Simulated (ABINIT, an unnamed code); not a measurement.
Planning a run of ABINIT 10.8.3 on CaH2O2 (C2). The input:

```
acell 3*1.0 Angstrom
rprim 
  3.158491000000 -1.795717000000 0.000000000000
  3.158491000000 1.795717000000 -0.000000000000
  -0.632559000000 -0.000000000000 4.971124000000
ntypat 3
znucl 20 1 8
natom 5
typat 1 2 2 3 3
xred 
  0.945035000000 0.054965000000 0.000000000000
  0.146910000000 0.430865000000 0.583473000000
  0.569135000000 0.853090000000 0.416527000000
  0.254064000000 0.361237000000 0.769702000000
  0.638763000000 0.745936000000 0.230298000000
pp_dirpath "pseudos"
pseudos "Ca.upf, H.upf, O.upf"
ecut 36
ngkpt 6 6 4
nshiftk 1
shiftk 0.11 0.21 0.31
kptopt 3
chksymbreak 0
iscf -2
irdden 1
istwfk *1
nband 29
nbdbuf 4
tolwfr 1e-09
nstep 60
prtvol 0
indata_prefix "in"
outdata_prefix "out"
tmpdata_prefix "tmp"
```

```sh
OMP_NUM_THREADS=1 mpirun -n 4 abinit run.abi > log
```

Q: Estimate wall time and host memory on 4 MPI ranks of Intel Xeon 6975P-C (Granite Rapids), shared host.

It took 44 s; on shared hardware allow 22 s to 89 s. Peak host memory was 0.55 GiB.

[Paths, hosts, dates, memory and timing lines, banners, echoed tables and standing remarks are left out of the program output.]

[Logs are printed without paths, hosts, clocks, repeated set-up lines and the standing remarks that a program may print on its own settings, such as how far it seeks lower states.]

[Runs of the session that timed out or met a known fault of the program may be left out.]

[Hosts, paths, dates, database ids (printed as entryN), source tags and the programs' standing remarks are cut or masked in the printed files.]

[G0W0 gaps are taken among the corrected bands and points alone; a level outside them can change the order at an edge.]

[Where the unnamed code stands beside ABINIT at settings called matched, ABINIT's density can come from a denser mesh and the files from another edition; pairs whose starting gaps differed by over 0.03 eV were left out, so agreement reads better than it is.]
